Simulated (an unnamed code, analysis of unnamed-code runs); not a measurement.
# C (Fd-3m): N-V-N, q = 0

Aim: the structure, spin and electronic states of N-V-N in C (Fd-3m) with charge 0. The model is a cell of 216 host atoms with 1 site emptied and 2 N put on sites of the host.

Program: the unnamed code. Level of theory: plane-wave PAW DFT, PBE; relaxation and single points of a defect supercell. Results are calculated unless marked as measured.

## 1. The starting structure

The cell holds 215 atoms: 213 C and 2 N. Cell: a = 10.715 Å, b = 10.715 Å, c = 10.715 Å, α = 90.0°, β = 90.0°, γ = 90.0°. It derives from C (space group Fd-3m). Nearest the centre at fractional (0.417, 0.417, 0.417): N106 at 1.55 Å, C107 at 1.55 Å, C108 at 1.55 Å, N105 at 1.55 Å, C109 at 2.53 Å, C110 at 2.53 Å, C111 at 2.53 Å, C40 at 2.53 Å.

Screening for the image-charge correction: ε∞ = 5.85, ε0 = 5.85, computed on the host (DFPT, PBE).

The cell's shortest repeat is 10.7 Å.

## 2. Relaxation, PBE

Random displacements of about 0.05 Å break the site symmetry at the start, so that the relaxation can reach a distorted minimum if there is one. Forces are taken at the zone centre alone.

File q0.relax_smeared/input.yaml:

```yaml
crystal:
  lattice:
    - [3.57156234, 0.0, 0.0]
    - [0.0, 3.57156234, 0.0]
    - [0.0, 0.0, 3.57156234]
  atoms:
    - { symbol: C, position: [0.0, 0.0, 0.0] }
    - { symbol: C, position: [0.0, 0.5, 0.5] }
    - { symbol: C, position: [0.5, 0.0, 0.5] }
    - { symbol: C, position: [0.5, 0.5, 0.0] }
    - { symbol: C, position: [0.25, 0.25, 0.25] }
    - { symbol: C, position: [0.25, 0.75, 0.75] }
    - { symbol: C, position: [0.75, 0.25, 0.75] }
    - { symbol: C, position: [0.75, 0.75, 0.25] }
  supercell: [3, 3, 3]
  defects:
    - { vacancy: 108 }
    - { substitution: { at: 104, symbol: "N" } }
    - { substitution: { at: 105, symbol: "N" } }
basis:
  ecutwfc: 420
  xc_grid: 2
hamiltonian:
  xc: pbe
kpoints:
  mp_grid: { grid: [1, 1, 1] }
scf:
  occupations: { method: fermi_dirac, width: 0.01 }
  max_iter: 100
output:
  forces: true
  charged_corrections:
    epsilon: 5.85
    static_epsilon: 5.85
    defect_position: [0.416667, 0.416667, 0.416667]
relax:
  f_tol: 0.01
  max_steps: 80
  random_displacement: { amplitude: 0.05, seed: 5273 }
checkpoint:
  write: "../q0.relax_smeared.run"
  compress: false
  write_wavefunctions: true
  write_every: 100000
```

Command:

```
dft run input.yaml --threads 12 --pin off --max-ram 56524MiB --backend cuda --events-out ev --progress --plain --runs-dir out
```

Numbers of over 12 decimals in the logs are rounded to 6 here.

The log of the run:

```text
[... repeated set-up lines and file paths are left out, and long positions are rounded to six places ...]
Engine: dft, aarch64-unknown-linux-gnu
Pseudopotentials: kind: paw
Pseudopotential: C, paw, valence charge 4, recommended cutoff 420 eV (normal), C.paw
Pseudopotential: N, paw, valence charge 5, recommended cutoff 420 eV (normal), N.paw
Functional definition: PBE
  parameter kappa = 0.804
  parameter beta = 0.066725
  exchange = pbe_x(kappa = kappa, mu = beta*pi^2/3)
  correlation = pbe_c(beta = beta)
[...]
Crystal: 215 atoms, lattice volume = 1230.094 Å³
Basis set: ecut = 420 eV, 23871 PW (Γ), exchange–correlation on 144×144×144 points (8 copies of the dense FFT grid, shifted against one another)
Bands: 646, of which v1, the nominal top of the filled ones, is band 431 counted from 1 (430 counted from 0)
Symmetry: 1 space group operations
k-points: 1
Non-local potential: C, projectors of the file, l = 0: 2, l = 1: 2, l = 2: 1
Non-local potential: N, projectors of the file, l = 0: 2, l = 1: 2, l = 2: 1
PAW form: soft (Blöchl's): semilocal exchange-correlation on the pseudo side does not see the compensation charge
PAW one-centre angular grid: C, 110 points (default); XC on 64 Gauss nodes
PAW one-centre angular grid: N, 110 points (default); XC on 64 Gauss nodes
Initial density: superposition of atomic densities (neutral atoms: chi_scale 0, normalization atom), corrected by the library's trained network
Initial wavefunctions: pseudopotential atomic-orbital guess
[...]
Functional: x = pbe(κ = 0.804, μ = 0.219515), c = pbe(β = 0.066725)
SCF iter   1: F=—  HF=-54169.896446 eV  |F-HF|=—  |Δ(HF+E_count)|=         —  Δρ=5.99e-3  dr2=6.47e-1  ethr=1.77e-3  ⟨swp⟩=6.0  Hψ=2642  notcnv=0  defer=127
preconditioner: auto → Resta (q_TF=auto, 2.571 Å⁻¹)  ε∞=4.4  [insulator: Δε(μ)=0.929 eV  Ē_g=16.808 eV  σ=0.010 eV  W_gap=1.00  n_scr=364 (ndim 8)  ℏωp=31.1 eV  f_vac=0.000  D(μ)=0.00/eV (n_scr^D=0)  ε∞_Penn≈4.4]
SCF iter   2: F=—  HF=-54169.805442 eV  |F-HF|=—  |Δ(HF+E_count)|=   9.10e-2  Δρ=3.06e-3  dr2=2.10e-1  ethr=7.51e-5  ⟨swp⟩=2.0  Hψ=802  notcnv=0  defer=208
[...]
SCF iter   6: F=-54169.763119 eV  HF=-54169.763120 eV  |F-HF|=4.22e-7  |Δ(HF+E_count)|=   2.28e-6  Δρ=1.31e-5  dr2=1.60e-6  ethr=2.90e-10  ⟨swp⟩=3.0  Hψ=1751  notcnv=0
SCF 1 converged in 6 iterations: F = -54169.763119 eV  dr2 = 1.60e-6
  greatest PAW one-centre occupation: 0.798 electrons in one spin orbital (limit 2), on the N atom at site 104 (counted from 0), in its partial waves of l = 0
relax step   1: F+E_penalty+E_count = -54169.76311928 eV  Δ(F+E_penalty+E_count) = +0.000e0 eV  max|allowed force component| = 4.048e0 eV/Å  Δτ_max = 0.0000 Å  (6 SCF iters, dr2 threshold 2.50e-6 eV, accepted)
[... the SCF cycles and remarks between the steps are left out from here to the last step ...]
relax step   2: F+E_penalty+E_count = -54180.46298987 eV  Δ(F+E_penalty+E_count) = -1.070e1 eV  max|allowed force component| = 1.995e0 eV/Å  Δτ_max = 0.1593 Å  (6 SCF iters, dr2 threshold 1.00e-4 eV, accepted)
relax step   3: F+E_penalty+E_count = -54182.84060213 eV  Δ(F+E_penalty+E_count) = -2.378e0 eV  max|allowed force component| = 6.602e-1 eV/Å  Δτ_max = 0.0638 Å  (6 SCF iters, dr2 threshold 1.00e-4 eV, accepted)
relax step   4: F+E_penalty+E_count = -54182.89138450 eV  Δ(F+E_penalty+E_count) = -5.078e-2 eV  max|allowed force component| = 8.232e-2 eV/Å  Δτ_max = 0.0197 Å  (6 SCF iters, dr2 threshold 4.77e-5 eV, accepted)
relax step   5: F+E_penalty+E_count = -54182.89350397 eV  Δ(F+E_penalty+E_count) = -2.119e-3 eV  max|allowed force component| = 2.912e-2 eV/Å  Δτ_max = 0.0035 Å  (6 SCF iters, dr2 threshold 4.24e-7 eV, accepted)
relax step   6: F+E_penalty+E_count = -54182.89368887 eV  Δ(F+E_penalty+E_count) = -1.849e-4 eV  max|allowed force component| = 2.519e-2 eV/Å  Δτ_max = 0.0036 Å  (6 SCF iters, accepted)
[...]
SCF 7 converged in 6 iterations: F = -54182.893745 eV  dr2 = 1.23e-11
relax step   7: F+E_penalty+E_count = -54182.89374480 eV  Δ(F+E_penalty+E_count) = -5.594e-5 eV  max|allowed force component| = 5.939e-3 eV/Å  Δτ_max = 0.0008 Å  (6 SCF iters, accepted)
[...]
SCF converged after 6 iterations
[...]
- { symbol: C, position: [0.916931, 0.083526, 0.583316] }
    - { symbol: C, position: [0.916987, 0.249835, 0.416598] }
    - { symbol: C, position: [0.666612, 0.000227, 0.666599] }
    - { symbol: C, position: [0.666614, 0.166748, 0.833122] }
    - { symbol: C, position: [0.833328, 8.039697641563217e-6, 0.833338] }
    - { symbol: C, position: [0.833645, 0.166721, 0.666627] }
    - { symbol: C, position: [0.749989, 0.083468, 0.749879] }
    - { symbol: C, position: [0.749799, 0.249909, 0.916678] }
    - { symbol: C, position: [0.916685, 0.083239, 0.916530] }
    - { symbol: C, position: [0.916931, 0.250031, 0.749827] }
    - { symbol: C, position: [0.666333, 0.333213, 0.000295] }
    - { symbol: C, position: [0.667826, 0.499481, 0.166464] }
    - { symbol: C, position: [0.833797, 0.332952, 0.166412] }
    - { symbol: C, position: [0.833473, 0.499778, 8.214511780015415e-5] }
    - { symbol: C, position: [0.750373, 0.416308, 0.083297] }
    - { symbol: C, position: [0.750424, 0.583012, 0.250339] }
    - { symbol: C, position: [0.916986, 0.416403, 0.250030] }
    - { symbol: C, position: [0.916926, 0.583121, 0.083721] }
    - { symbol: C, position: [0.668529, 0.332680, 0.332872] }
    - { symbol: C, position: [0.668526, 0.500476, 0.500670] }
    - { symbol: C, position: [0.833973, 0.333299, 0.500051] }
    - { symbol: C, position: [0.833971, 0.499856, 0.333495] }
    - { symbol: C, position: [0.750929, 0.416578, 0.416771] }
    - { symbol: C, position: [0.750746, 0.583550, 0.583747] }
    - { symbol: C, position: [0.916982, 0.416751, 0.583520] }
    - { symbol: C, position: [0.916981, 0.583321, 0.416951] }
    - { symbol: C, position: [0.667826, 0.333672, 0.667082] }
    - { symbol: C, position: [0.666330, 0.499937, 0.833252] }
    - { symbol: C, position: [0.833476, 0.333372, 0.833466] }
    - { symbol: C, position: [0.833792, 0.500200, 0.667134] }
    - { symbol: C, position: [0.750371, 0.416843, 0.750249] }
    - { symbol: C, position: [0.749794, 0.583240, 0.916867] }
    - { symbol: C, position: [0.916613, 0.416575, 0.916775] }
    - { symbol: C, position: [0.916690, 0.583527, 0.750579] }
    - { symbol: C, position: [0.666610, 0.666403, 0.000424] }
    - { symbol: C, position: [0.666611, 0.832926, 0.166945] }
    - { symbol: C, position: [0.833640, 0.666433, 0.166919] }
    - { symbol: C, position: [0.833326, 0.833144, 0.000204] }
    - { symbol: C, position: [0.749986, 0.749684, 0.083665] }
    - { symbol: C, position: [0.749797, 0.916484, 0.250107] }
[...]
- { symbol: C, position: [0.750369, 0.750054, 0.417042] }
    - { symbol: C, position: [0.749795, 0.916672, 0.583437] }
    - { symbol: C, position: [0.916691, 0.750382, 0.583726] }
    - { symbol: C, position: [0.916612, 0.916580, 0.416774] }
    - { symbol: C, position: [0.666556, 0.666609, 0.666806] }
    - { symbol: C, position: [0.666567, 0.833327, 0.833525] }
    - { symbol: C, position: [0.833197, 0.666682, 0.833693] }
    - { symbol: C, position: [0.833198, 0.833497, 0.666878] }
    - { symbol: C, position: [0.749828, 0.750048, 0.750244] }
    - { symbol: C, position: [0.749934, 0.916575, 0.916771] }
    - { symbol: C, position: [0.916679, 0.749913, 0.917016] }
    - { symbol: C, position: [0.916682, 0.916820, 0.750107] }
```

The job ended after 8.7 s (1 × NVIDIA GB200 with 12 threads of Arm Neoverse V2, shared host; peak memory 1.7 GiB).

The steps of the relaxation:

```tsv
step	energy less that of the first step (eV)	largest force component (eV/Å)
1	0.0000	4.0477
2	-10.6999	1.9951
3	-13.0775	0.6602
4	-13.1283	0.0823
5	-13.1304	0.0291
6	-13.1306	0.0252
7	-13.1306	0.0059
```

The atoms that moved most (Å, from the sites as typed, ahead of the random displacement):

```tsv
atom	dx	dy	dz	length
N106	-0.079	0.081	0.081	0.139
N105	-0.079	-0.081	-0.081	0.139
C108	0.102	0.001	-0.001	0.102
C107	0.102	-0.001	0.001	0.102
C86	0.002	0.059	-0.059	0.083
C102	0.002	-0.059	0.059	0.083
C40	-0.002	-0.005	0.047	0.048
C39	-0.002	0.047	-0.005	0.048
```

The largest force component ends at 0.0059 eV/Å, within the tolerance of 0.01 eV/Å. The energy fell by 13.13 eV, counted from the randomly displaced start.

The atoms nearest to the centre after the run:

```tsv
atom	distance (Å)
C108	1.608
C107	1.610
N105	1.685
N106	1.685
C102	2.441
C86	2.444
C103	2.518
C111	2.518
C88	2.520
C110	2.520
C31	2.523
C40	2.523
C16	2.524
C39	2.524
C78	2.528
C109	2.529
```

## 3. Single point

This run also reports how far each state near the gap is spread.

File q0.point/input.yaml:

```yaml
crystal:
  checkpoint: "../q0.relax_smeared.run"
  host: checkpoint
basis:
  ecutwfc: 420
  xc_grid: 2
hamiltonian:
  xc: pbe
kpoints:
  mp_grid: { grid: [1, 1, 1] }
scf:
  occupations: { method: fermi_dirac, width: 0.01 }
  max_iter: 100
output:
  forces: true
  eigenvalues: true
  charged_corrections:
    epsilon: 5.85
    static_epsilon: 5.85
    defect_position: [0.416667, 0.416667, 0.416667]
  eigenstates: { localisation: true }
  populations: true
  band_densities: [{ bands: [v1, v1] }, { bands: [c1, c1] }]
  write_density: true
  write_potential: true
  volumetric_format: npy
  elf: true
checkpoint:
  read: "../q0.relax_smeared.run"
  write: "../q0.point.run"
  compress: false
  write_wavefunctions: false
  write_every: 100000
```

The log of the run:

```text
Warning: at least one further symmetry operation maps every atom of the structure, as the run holds it, onto an atom to within 1.20e-5 (fractional), and is not used: to satisfy it, and what else the a [...]
crystal.checkpoint: the structure is that of <dir>, a `relax` run, at its step 7: its result, under pbe at a charge of 0 e; 215 atoms read, 0 with a starting moment; crystal.structure_sha256 for this  [...]
[...]
Crystal: 215 atoms, lattice volume = 1230.094 Å³
Basis set: ecut = 420 eV, 23871 PW (Γ), exchange–correlation on 144×144×144 points (8 copies of the dense FFT grid, shifted against one another)
Bands: 646, of which v1, the nominal top of the filled ones, is band 431 counted from 1 (430 counted from 0)
[...]
SCF iter   1: F=—  HF=-54182.893745 eV  |F-HF|=—  |Δ(HF+E_count)|=         —  Δρ=3.52e-8  dr2=1.21e-11  ethr=1.00e-12  ⟨swp⟩=6.0  Hψ=1490  notcnv=0
[...]
SCF iter   2: F=-54182.893745 eV  HF=-54182.893745 eV  |F-HF|=0.00e0  |Δ(HF+E_count)|=  1.46e-11  Δρ=1.75e-8  dr2=3.07e-12  ethr=1.00e-12  ⟨swp⟩=5.0  Hψ=1991  notcnv=0
SCF 1 converged in 2 iterations: F = -54182.893745 eV  dr2 = 3.07e-12
[...]
SCF converged after 2 iterations
Free energy (F): -54182.893745 eV
[...]
Fermi energy:    14.486596 eV
[...]
spilling = 0.003604 (of n_electrons = 862.000000)
--- Band densities, each state counted as filled ---
[...]
```

It took 2.5 s on 1 × NVIDIA GB200 with 12 threads; peak memory 1.5 GiB; 8.1 s of CPU time.

From eigenstates.tsv, first k-point; energies on the run's zero. The participation number counts the atoms that a state is spread over, of 215; bands count from 0.

```tsv
spin	band	energy (eV)	occupation	participation	largest share on	share
both	425	11.780	2.00	143.5	C176	0.02
both	426	12.731	2.00	32.2	N105	0.12
both	427	12.934	2.00	149.2	C107	0.03
both	428	12.996	2.00	197.7	C107	0.01
both	429	13.443	2.00	19.8	N105	0.15
both	430	13.911	2.00	14.0	C107	0.16
both	431	15.062	0.00	5.6	C107	0.29
both	432	17.277	0.00	199.8	C16	0.01
both	433	17.295	0.00	198.1	C14	0.01
both	434	17.301	0.00	202.3	C166	0.01
both	435	17.341	0.00	200.3	C141	0.01
```

Under PBE at the zone centre alone, the highest filled state is spread over 14 of 215 atoms, and the lowest empty one, 1.15 eV above it, is spread over 6 of 215 atoms.

From the caveats of place-levels on the PBE run of this state at the zone centre alone, each cut to its opening words:

- charge 0: its only k-point is the zone centre, where a defect's energies can be off by tenths of an eV or more

## 4. What came out

```json
{
 "charge": "0",
 "total moment": "none, the run has no spin polarisation",
 "energy gained in the first finished relaxation of this state as set up": "13.13 eV, from the randomly displaced start",
 "largest displacement from the ideal sites": "0.14 Å",
 "atoms nearest to the centre": "C 1.61, C 1.61, N 1.68, N 1.69, C 2.44, C 2.44 Å",
 "highest filled state at the first k-point": "spread over 14 of 215 atoms",
 "lowest empty state at the first k-point": "1.15 eV above it, spread over 6 of 215 atoms"
}
```

**Reading.** At charge 0 the cell relaxes by 13.13 eV from its start (a figure that depends in part on that start) in its first finished relaxation; after the last one (PBE) atoms stand up to 0.14 Å from the ideal sites; at the first k-point the highest filled state is spread over 14 of 215 atoms and the lowest empty one lies 1.15 eV above it. place-levels (PBE) holds charge 0 at 0 μB. The energy fell by 13.131 eV from the randomly displaced start; against the sites as typed, N106 ends farthest off, by 0.14 Å. What this leaves open: PBE makes the gap too small and tends to spread out bound carriers.

[Logs are printed without paths, hosts, clocks, repeated set-up lines and the standing remarks that a program may print on its own settings, such as how far it seeks lower states.]

[Hosts, paths, dates, database ids (printed as entryN), source tags and the programs' standing remarks are cut or masked in the printed files.]

[A defect's name tells the site on which it was built; relaxed atoms can leave that site.]

[For some hosts the program warned that the k-mesh of the response run may be too coarse for force constants and the static dielectric constant; such warnings are not shown here.]
